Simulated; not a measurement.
# Li9S3N (Pm-3m): Li_i (8-fold void), q = −1

How does the lattice of Li9S3N (Pm-3m) respond to Li_i (8-fold void) at charge −1, and which states lie at the filling edge? The model is a cell of 104 host atoms with 1 Li put in.

Program: an electronic-structure code. Level of theory: plane-wave PAW DFT, PBEsol; relaxation and single points of a defect supercell at fixed charge in a uniform background. Results are calculated unless marked as measured.

**1. The structure**

The cell holds 105 atoms: 73 Li, 24 S and 8 N. Its edges and angles: a = 10.909 Å, b = 10.909 Å, c = 10.909 Å, α = 90.0°, β = 90.0°, γ = 90.0°. It derives from Li9S3N (space group Pm-3m). Nearest the centre at fractional (0.000, 0.000, 0.250): Li105 at 0.00 Å, Li9 at 2.28 Å, Li53 at 2.28 Å, Li34 at 2.28 Å, Li81 at 2.28 Å, Li57 at 2.28 Å, Li30 at 2.28 Å, Li2 at 2.28 Å. The cell carries charge −1.

Known beforehand: the electronic dielectric constant, 4.54, and the static one, 11.18, from a response run on this crystal (DFPT, PBEsol) at that run's own cell.

The cell's shortest repeat is 10.9 Å.

**2. Geometry, PBEsol**

Random displacements of about 0.05 Å break the site symmetry at the start, so that the relaxation can reach a distorted minimum if there is one. Forces are taken at one point at (¼, ¼, ¼). The cell holds 1 electron more than the neutral one, with a uniform background that keeps it neutral on the whole.

Contents of qm1.relax/input.yaml:

```yaml
crystal:
  lattice:
    - [5.45472802, 0.0, 0.0]
    - [0.0, 5.45472802, 0.0]
    - [0.0, 0.0, 5.45472802]
  atoms:
    - { symbol: Li, position: [0.78303726, 0.21696274, 0.78303726] }
    - { symbol: Li, position: [0.21696274, 0.21696274, 0.21696274] }
    - { symbol: Li, position: [0.78303726, 0.78303726, 0.78303726] }
    - { symbol: Li, position: [0.21696274, 0.78303726, 0.21696274] }
    - { symbol: Li, position: [0.78303726, 0.21696274, 0.21696274] }
    - { symbol: Li, position: [0.78303726, 0.78303726, 0.21696274] }
    - { symbol: Li, position: [0.5, 0.5, 0.5] }
    - { symbol: Li, position: [0.21696274, 0.78303726, 0.78303726] }
    - { symbol: Li, position: [0.21696274, 0.21696274, 0.78303726] }
    - { symbol: S, position: [0.5, 0.5, 0.0] }
    - { symbol: S, position: [0.0, 0.5, 0.5] }
    - { symbol: S, position: [0.5, 0.0, 0.5] }
    - { symbol: "N", position: [0.0, 0.0, 0.0] }
  supercell: [2, 2, 2]
  defects: [{ interstitial: { symbol: Li, position: [0.0, 0.0, 0.25] } }]
total_charge: -1
basis:
  ecutwfc: 420
  xc_grid: 2
hamiltonian:
  xc: pbesol
kpoints:
  mp_grid: { grid: [1, 1, 1], shift: [0.25, 0.25, 0.25] }
scf:
  occupations: { method: fixed }
  max_iter: 60
output:
  forces: true
  charged_corrections: { epsilon: 4.54, static_epsilon: 11.18 }
relax:
  f_tol: 0.02
  max_steps: 80
  random_displacement: { amplitude: 0.05, seed: 3865 }
checkpoint:
  write: "../qm1.relax.run"
  compress: false
  write_wavefunctions: true
  write_every: 100000
```

Started as:

```console
dft run input.yaml --threads 4 --pin off --max-ram 7536MiB --backend cpu --events-out ev --progress --plain --runs-dir out
```

Numbers of over 12 decimals in the logs are rounded to 6 here.

Output:

```text
[... repeated set-up lines and file paths are left out, and long positions are rounded to six places ...]
Engine: dft, aarch64-unknown-linux-gnu
Pseudopotentials: kind: paw
Pseudopotential: Li, paw, valence charge 3, recommended cutoff 420 eV (normal), Li.paw
Pseudopotential: S, paw, valence charge 6, recommended cutoff 420 eV (normal), S.paw
Pseudopotential: N, paw, valence charge 5, recommended cutoff 420 eV (normal), N.paw
Functional definition: PBEsol
  exchange = pbesol_x
  correlation = pbesol_c
Crystal: 105 atoms, lattice volume = 1298.402 Å³
Basis set: ecut = 420 eV, 25413 PW (Γ), exchange–correlation on 150×150×150 points (8 copies of the dense FFT grid, shifted against one another)
Bands: 307, of which v1, the nominal top of the filled ones, is band 202 counted from 1 (201 counted from 0)
Symmetry: 1 space group operations
k-points: 1
Non-local potential: Li, projectors of the file, l = 0: 3, l = 1: 2, l = 2: 1
Non-local potential: S, projectors of the file, l = 0: 2, l = 1: 2, l = 2: 2
Non-local potential: N, projectors of the file, l = 0: 2, l = 1: 2, l = 2: 1
PAW form: soft (Blöchl's): semilocal exchange-correlation on the pseudo side does not see the compensation charge
PAW frozen core: S, regenerated for the run's functional, and the local potential with it (the file was generated under x = pbe(κ = 0.804, μ = 0.219515), c = pbe(β = 0.066725))
PAW frozen core: N, regenerated for the run's functional, and the local potential with it (the file was generated under x = pbe(κ = 0.804, μ = 0.219515), c = pbe(β = 0.066725))
PAW one-centre angular grid: Li, 110 points (default); XC on 64 Gauss nodes
PAW one-centre angular grid: S, 110 points (default); XC on 64 Gauss nodes
PAW one-centre angular grid: N, 110 points (default); XC on 64 Gauss nodes
Initial density: superposition of atomic densities (neutral atoms scaled as one to the charged cell's electrons: chi_scale 0, normalization atom), corrected by the library's trained network
Initial wavefunctions: pseudopotential atomic-orbital guess
Functional: x = pbesol(κ = 0.804, μ = 0.123457), c = pbesol(β = 0.046)
SCF iter   1: F=—  HF=-39185.939237 eV  |F-HF|=—  |Δ(HF+E_count)|=         —  Δρ=9.40e-3  dr2=1.73e0  ethr=1.77e-3  ⟨swp⟩=5.0  Hψ=925  notcnv=0  defer=103
preconditioner: auto → Resta (q_TF=auto, 2.246 Å⁻¹)  ε∞=3.4  [insulator: Δε(μ)=0.112 eV  Ē_g=10.773 eV  n_scr=250 (ndim 8)  ℏωp=16.6 eV  f_vac=0.000  ε∞_Penn≈3.4]
SCF iter   2: F=—  HF=-39185.515835 eV  |F-HF|=—  |Δ(HF+E_count)|=   4.23e-1  Δρ=4.22e-3  dr2=2.85e-1  ethr=4.28e-4  ⟨swp⟩=2.0  Hψ=422  notcnv=0  defer=103
SCF iter   3: F=—  HF=-39185.459311 eV  |F-HF|=—  |Δ(HF+E_count)|=   5.65e-2  Δρ=1.92e-3  dr2=7.96e-2  ethr=7.06e-5  ⟨swp⟩=2.0  Hψ=314  notcnv=0  defer=103
SCF iter   4: F=—  HF=-39185.443293 eV  |F-HF|=—  |Δ(HF+E_count)|=   1.60e-2  Δρ=5.29e-4  dr2=5.28e-3  ethr=1.97e-5  ⟨swp⟩=2.0  Hψ=314  notcnv=0  defer=103
SCF iter   5: F=—  HF=-39185.442283 eV  |F-HF|=—  |Δ(HF+E_count)|=   1.01e-3  Δρ=1.58e-4  dr2=6.44e-4  ethr=1.31e-6  ⟨swp⟩=2.0  Hψ=406  notcnv=0  defer=103
SCF iter   6: F=—  HF=-39185.442319 eV  |F-HF|=—  |Δ(HF+E_count)|=   3.57e-5  Δρ=1.27e-4  dr2=5.28e-4  ethr=1.59e-7  ⟨swp⟩=2.0  Hψ=309  notcnv=0  defer=103
SCF iter   7: F=—  HF=-39185.442277 eV  |F-HF|=—  |Δ(HF+E_count)|=   4.15e-5  Δρ=2.76e-5  dr2=1.56e-5  ethr=1.31e-7  ⟨swp⟩=2.0  Hψ=308  notcnv=0  defer=103
SCF iter   8: F=-39185.442276 eV  HF=-39185.442281 eV  |F-HF|=4.18e-6  |Δ(HF+E_count)|=   3.20e-6  Δρ=1.74e-5  dr2=7.74e-6  ethr=2.48e-9  ⟨swp⟩=4.0  Hψ=656  notcnv=0
SCF 1 converged in 8 iterations: F = -39185.442276 eV  dr2 = 7.74e-6
  greatest PAW one-centre occupation: 1.000 electrons in one spin orbital (limit 2), on the Li atom at site 56 (counted from 0), in its partial waves of l = 0
relax step   1: F+E_penalty+E_count = -39185.44227648 eV  Δ(F+E_penalty+E_count) = +0.000e0 eV  max|allowed force component| = 1.209e0 eV/Å  Δτ_max = 0.0000 Å  (8 SCF iters, dr2 threshold 1.00e-5 eV, accepted)
[... the SCF cycles and remarks between the steps are left out from here to the last step ...]
relax step   2: F+E_penalty+E_count = -39186.56859606 eV  Δ(F+E_penalty+E_count) = -1.126e0 eV  max|allowed force component| = 4.757e-1 eV/Å  Δτ_max = 0.1437 Å  (6 SCF iters, dr2 threshold 9.14e-5 eV, accepted)
relax step   3: F+E_penalty+E_count = -39186.75063290 eV  Δ(F+E_penalty+E_count) = -1.820e-1 eV  max|allowed force component| = 7.119e-2 eV/Å  Δτ_max = 0.0941 Å  (6 SCF iters, dr2 threshold 1.41e-5 eV, accepted)
relax step   4: F+E_penalty+E_count = -39186.74995523 eV  Δ(F+E_penalty+E_count) = +6.777e-4 eV  max|allowed force component| = 7.633e-2 eV/Å  Δτ_max = 0.0476 Å  (13 SCF iters, rejected (line search))
relax step   5: F+E_penalty+E_count = -39186.77221600 eV  Δ(F+E_penalty+E_count) = -2.158e-2 eV  max|allowed force component| = 1.295e-2 eV/Å  Δτ_max = 0.0232 Å  (8 SCF iters, accepted)
relax step   6: F+E_penalty+E_count = -39186.77276505 eV  Δ(F+E_penalty+E_count) = -5.490e-4 eV  max|allowed force component| = 9.289e-3 eV/Å  Δτ_max = 0.0061 Å  (6 SCF iters, accepted)
relax step   7: F+E_penalty+E_count = -39186.77308248 eV  Δ(F+E_penalty+E_count) = -3.174e-4 eV  max|allowed force component| = 6.636e-3 eV/Å  Δτ_max = 0.0048 Å  (6 SCF iters, accepted)
relax step   8: F+E_penalty+E_count = -39186.77359047 eV  Δ(F+E_penalty+E_count) = -5.080e-4 eV  max|allowed force component| = 1.048e-2 eV/Å  Δτ_max = 0.0101 Å  (7 SCF iters, accepted)
relax step   9: F+E_penalty+E_count = -39186.77416197 eV  Δ(F+E_penalty+E_count) = -5.715e-4 eV  max|allowed force component| = 2.064e-2 eV/Å  Δτ_max = 0.0135 Å  (7 SCF iters, accepted)
relax step  10: F+E_penalty+E_count = -39186.77542166 eV  Δ(F+E_penalty+E_count) = -1.260e-3 eV  max|allowed force component| = 2.583e-2 eV/Å  Δτ_max = 0.0079 Å  (6 SCF iters, dr2 threshold 4.26e-7 eV, accepted)
relax step  11: F+E_penalty+E_count = -39186.65360555 eV  Δ(F+E_penalty+E_count) = +1.218e-1 eV  max|allowed force component| = 1.797e-1 eV/Å  Δτ_max = 0.0900 Å  (9 SCF iters, dr2 threshold 6.67e-7 eV, rejected (line search))
relax step  12: F+E_penalty+E_count = -39186.77831931 eV  Δ(F+E_penalty+E_count) = -2.898e-3 eV  max|allowed force component| = 2.122e-2 eV/Å  Δτ_max = 0.0142 Å  (10 SCF iters, accepted)
relax step  13: F+E_penalty+E_count = -39186.78268963 eV  Δ(F+E_penalty+E_count) = -4.370e-3 eV  max|allowed force component| = 2.417e-2 eV/Å  Δτ_max = 0.0138 Å  (7 SCF iters, accepted)
relax step  14: F+E_penalty+E_count = -39186.23246173 eV  Δ(F+E_penalty+E_count) = +5.502e-1 eV  max|allowed force component| = 4.599e-1 eV/Å  Δτ_max = 0.1463 Å  (9 SCF iters, rejected (line search))
relax step  15: F+E_penalty+E_count = -39186.75314099 eV  Δ(F+E_penalty+E_count) = +2.955e-2 eV  max|allowed force component| = 1.490e-1 eV/Å  Δτ_max = 0.0630 Å  (9 SCF iters, rejected (line search))
relax step  16: F+E_penalty+E_count = -39186.78910901 eV  Δ(F+E_penalty+E_count) = -6.419e-3 eV  max|allowed force component| = 1.786e-2 eV/Å  Δτ_max = 0.0132 Å  (9 SCF iters, accepted)
relax step  17: F+E_penalty+E_count = -39186.61565233 eV  Δ(F+E_penalty+E_count) = +1.735e-1 eV  max|allowed force component| = 2.087e-1 eV/Å  Δτ_max = 0.0675 Å  (9 SCF iters, rejected (line search))
SCF iter   1: F=—  HF=-39186.927614 eV  |F-HF|=—  |Δ(HF+E_count)|=         —  Δρ=3.90e-3  dr2=7.06e-1  ethr=5.87e-4  ⟨swp⟩=5.0  Hψ=560  notcnv=0  defer=103
SCF iter   2: F=—  HF=-39186.803783 eV  |F-HF|=—  |Δ(HF+E_count)|=   1.24e-1  Δρ=1.51e-3  dr2=6.19e-2  ethr=1.75e-4  ⟨swp⟩=2.0  Hψ=316  notcnv=0  defer=103
SCF iter   3: F=—  HF=-39186.793245 eV  |F-HF|=—  |Δ(HF+E_count)|=   1.05e-2  Δρ=6.28e-4  dr2=6.88e-3  ethr=1.53e-5  ⟨swp⟩=2.0  Hψ=314  notcnv=0  defer=103
SCF iter   4: F=—  HF=-39186.792666 eV  |F-HF|=—  |Δ(HF+E_count)|=   5.79e-4  Δρ=4.14e-4  dr2=2.91e-3  ethr=1.70e-6  ⟨swp⟩=2.0  Hψ=312  notcnv=0  defer=103
SCF iter   5: F=—  HF=-39186.792185 eV  |F-HF|=—  |Δ(HF+E_count)|=   4.81e-4  Δρ=8.63e-5  dr2=1.93e-4  ethr=7.19e-7  ⟨swp⟩=2.0  Hψ=312  notcnv=0  defer=102
SCF iter   6: F=—  HF=-39186.792170 eV  |F-HF|=—  |Δ(HF+E_count)|=   1.51e-5  Δρ=2.34e-5  dr2=8.42e-6  ethr=4.79e-8  ⟨swp⟩=2.0  Hψ=312  notcnv=0  defer=100
SCF iter   7: F=—  HF=-39186.791728 eV  |F-HF|=—  |Δ(HF+E_count)|=   4.42e-4  Δρ=1.34e-5  dr2=2.88e-6  ethr=2.08e-9  ⟨swp⟩=2.0  Hψ=509  notcnv=0  defer=100
SCF iter   8: F=—  HF=-39186.791727 eV  |F-HF|=—  |Δ(HF+E_count)|=   1.84e-7  Δρ=5.68e-6  dr2=4.86e-7  ethr=7.13e-10  ⟨swp⟩=2.0  Hψ=312  notcnv=0  defer=100
SCF iter   9: F=-39186.791727 eV  HF=-39186.791727 eV  |F-HF|=9.17e-9  |Δ(HF+E_count)|=   4.07e-8  Δρ=1.10e-6  dr2=1.44e-8  ethr=2.48e-11  ⟨swp⟩=4.0  Hψ=647  notcnv=0
SCF 18 converged in 9 iterations: F = -39186.791727 eV  dr2 = 1.44e-8
relax step  18: F+E_penalty+E_count = -39186.79172744 eV  Δ(F+E_penalty+E_count) = -2.618e-3 eV  max|allowed force component| = 1.715e-2 eV/Å  Δτ_max = 0.0061 Å  (9 SCF iters, accepted)
NSCF: frozen V_eff on 1 k-points
the band table was solved once a step of the walk had ended and its energy, with any forces and stress, was formed, with the checks that follow a solve (1412 applications of the Hamiltonian). They found nothing against the state; [...]
SCF converged after 9 iterations
Free energy (F): -39186.791727 eV
Harris-Foulkes:  -39186.791727 eV  (|F-HF|=9.17e-9)
Internal energy: -39186.791727 eV  (E = F + TS)
E sigma→0 (E₀):  -39186.791727 eV
Fermi energy:    6.551095 eV
--- Per-component energies (eV) ---
  E_band       = -6008.275319
  E_kinetic    = 5290.737940
  E_local      = -12782.067633  (includes V_loc(G=0)·N_el)
  E_nonlocal   = -1366.386993
  E_hartree    = 3884.298914
  E_xc         = -3621.146712
  E_vxc        = -3794.662924  (∫ρ·V_xc dr)
  E_paw        = -16430.730999  (= ΣΔE_a)
  E_vpaw       = -1124.492822  (= ΣTr[D̂ρ^β])
  E_aug_tail   = 0.002055  (compensation charges beyond the density's cutoff)
  E_ewald      = -14163.209873
  E_core_change = 1.711574  (= ΣΔE_core)
  E_smearing   = -0.000000  (= −TS)
  E_closure    = -0.000000  (closes the sum)
  E_deformation_potential = -14.169764  (in the stress; not in F)
  Σ components = -39186.791727   (vs F -39186.791727, Δ=0.00e0)
--- Forces (eV/Å), atoms counted from 1 ---
  atom   1  Li    -0.00744220     0.00436721     0.00909306
  atom   2  Li    -0.00092312     0.00015462    -0.00575975
  [... 6 atoms left out ...]
  atom   9  Li     0.00030566     0.00454219     0.00470263
  [... 20 atoms left out ...]
  atom  30  Li     0.00483032    -0.00130893    -0.00430316
  [... 3 atoms left out ...]
  atom  34  Li    -0.00075727    -0.00452887     0.00650943
  [... 2 atoms left out ...]
  atom  37  S      0.00043023    -0.00074556     0.00211462
  [... 15 atoms left out ...]
  atom  53  Li     0.00009255    -0.00060691     0.00575524
  [... 3 atoms left out ...]
  atom  57  Li    -0.00289826     0.00537775    -0.00627948
  [... 23 atoms left out ...]
  atom  81  Li     0.00404274    -0.00101968     0.00548573
  [... 2 atoms left out ...]
  atom  84  Li    -0.00178507    -0.00521656    -0.00589696
  [... 20 atoms left out ...]
  atom 105  Li     0.00024405    -0.00116924    -0.00911349
  max |Σ_I F_I| component: 9.49e-6 eV/Å
--- Charged-cell corrections in eV (Makov–Payne, q = -1.000 e, ε = 11.180) ---
  F (periodic)     = -39186.791727  (uncorrected; the corrections below are reported, never added to it)
  E_corr1          = +0.167487  (monopole, q²α_M/2εL)
  F Makov-Payne    = -39186.624240  (F + E_corr1; no measured alignment; for a localised charge, not one spread in a band: unchecked)
  no potential alignment in this run, which stands beside a crystal: run the host's input off dft write-host-input, and read the two finished runs by dft place-levels (neither reads a slab, a wire or a sheet, whose cell leaves a vacuum)
--- Band table (eV) ---
  k-point 0: bands = ["-41.6074", "-41.6073", "-41.6030", "-41.6023", [... 299 left out ...] "11.8171", "11.8344", "11.8450", "11.8804"]
--- Relaxed structure (18 steps of the walk, 13 accepted, 0 SCFs on fresh bases) ---
  F+E_penalty+E_count = -39186.79172744 eV   max|allowed force component| = 1.715e-2 eV/Å
  atoms:
    - { symbol: Li, position: [0.392326, 0.108716, 0.392087] }
    - { symbol: Li, position: [0.111737, 0.116822, 0.095216] }
    [... 6 atoms left out ...]
    - { symbol: Li, position: [0.110515, 0.116813, 0.405328] }
    [... 20 atoms left out ...]
    - { symbol: Li, position: [0.113896, 0.886260, 0.095305] }
    [... 3 atoms left out ...]
    - { symbol: Li, position: [0.113100, 0.885406, 0.405800] }
    [... 2 atoms left out ...]
    - { symbol: S, position: [0.000355, 0.758720, 0.249806] }
    [... 15 atoms left out ...]
    - { symbol: Li, position: [0.885553, 0.113982, 0.404893] }
    [... 3 atoms left out ...]
    - { symbol: Li, position: [0.887160, 0.114423, 0.094326] }
    [... 23 atoms left out ...]
    - { symbol: Li, position: [0.887939, 0.882913, 0.404906] }
    [... 2 atoms left out ...]
    - { symbol: Li, position: [0.889560, 0.883567, 0.094951] }
    [... 20 atoms left out ...]
    - { symbol: Li, position: [-4.704748600979023e-5, 0.000127, 0.251230] }
```

Wall time 5.6 min (4 threads of Arm Neoverse V1, shared host); peak memory 2.3 GiB; 21 min of CPU time.

Relaxation path:

| step | energy less that of the first step (eV) | largest force component (eV/Å) |
| --- | --- | --- |
| 1 | 0.0000 | 1.2093 |
| 2 | -1.1263 | 0.4757 |
| 3 | -1.3084 | 0.0712 |
| 4 | -1.3077 | 0.0763 |
| 5 | -1.3299 | 0.0130 |
| 6 | -1.3305 | 0.0093 |
| 7 | -1.3308 | 0.0066 |
| 8 | -1.3313 | 0.0105 |
| 9 | -1.3319 | 0.0206 |
| 10 | -1.3331 | 0.0258 |
| 11 | -1.2113 | 0.1797 |
| 12 | -1.3360 | 0.0212 |
| 13 | -1.3404 | 0.0242 |
| 14 | -0.7902 | 0.4599 |
| 15 | -1.3109 | 0.1490 |
| 16 | -1.3468 | 0.0179 |
| 17 | -1.1734 | 0.2087 |
| 18 | -1.3495 | 0.0171 |

Relaxation steps 4, 11, 14, 15, 17 were tried and not accepted.

The atoms that moved most (Å, from the sites as typed, ahead of the random displacement):

| atom | dx | dy | dz | length |
| --- | --- | --- | --- | --- |
| Li81 | -0.038 | -0.094 | 0.145 | 0.177 |
| Li9 | 0.023 | 0.091 | 0.150 | 0.177 |
| Li34 | 0.051 | -0.067 | 0.155 | 0.176 |
| Li2 | 0.036 | 0.091 | -0.145 | 0.175 |
| Li57 | -0.047 | 0.065 | -0.155 | 0.174 |
| Li84 | -0.021 | -0.087 | -0.148 | 0.173 |
| Li53 | -0.065 | 0.060 | 0.145 | 0.170 |
| Li30 | 0.060 | -0.057 | -0.144 | 0.166 |

The largest force component ends at 0.0171 eV/Å, within the tolerance of 0.02 eV/Å. The energy fell by 1.35 eV, counted from the randomly displaced start.

Neighbours of Li105 at the end:

| atom | distance (Å) |
| --- | --- |
| Li9 | 2.429 |
| Li53 | 2.431 |
| Li34 | 2.436 |
| Li81 | 2.437 |
| Li84 | 2.444 |
| Li30 | 2.446 |
| Li57 | 2.449 |
| Li2 | 2.450 |

(Continued in part 2 of 2.)

[Logs are printed without paths, hosts, clocks, repeated set-up lines and the standing remarks that a program may print on its own settings, such as how far it seeks lower states.]

[Hosts, paths, dates, database ids (printed as entryN), source tags and the programs' standing remarks are cut or masked in the printed files.]

[A defect's name tells the site on which it was built; relaxed atoms can leave that site.]

[For some hosts the program warned that the k-mesh of the response run may be too coarse for force constants and the static dielectric constant; such warnings are not shown here.]
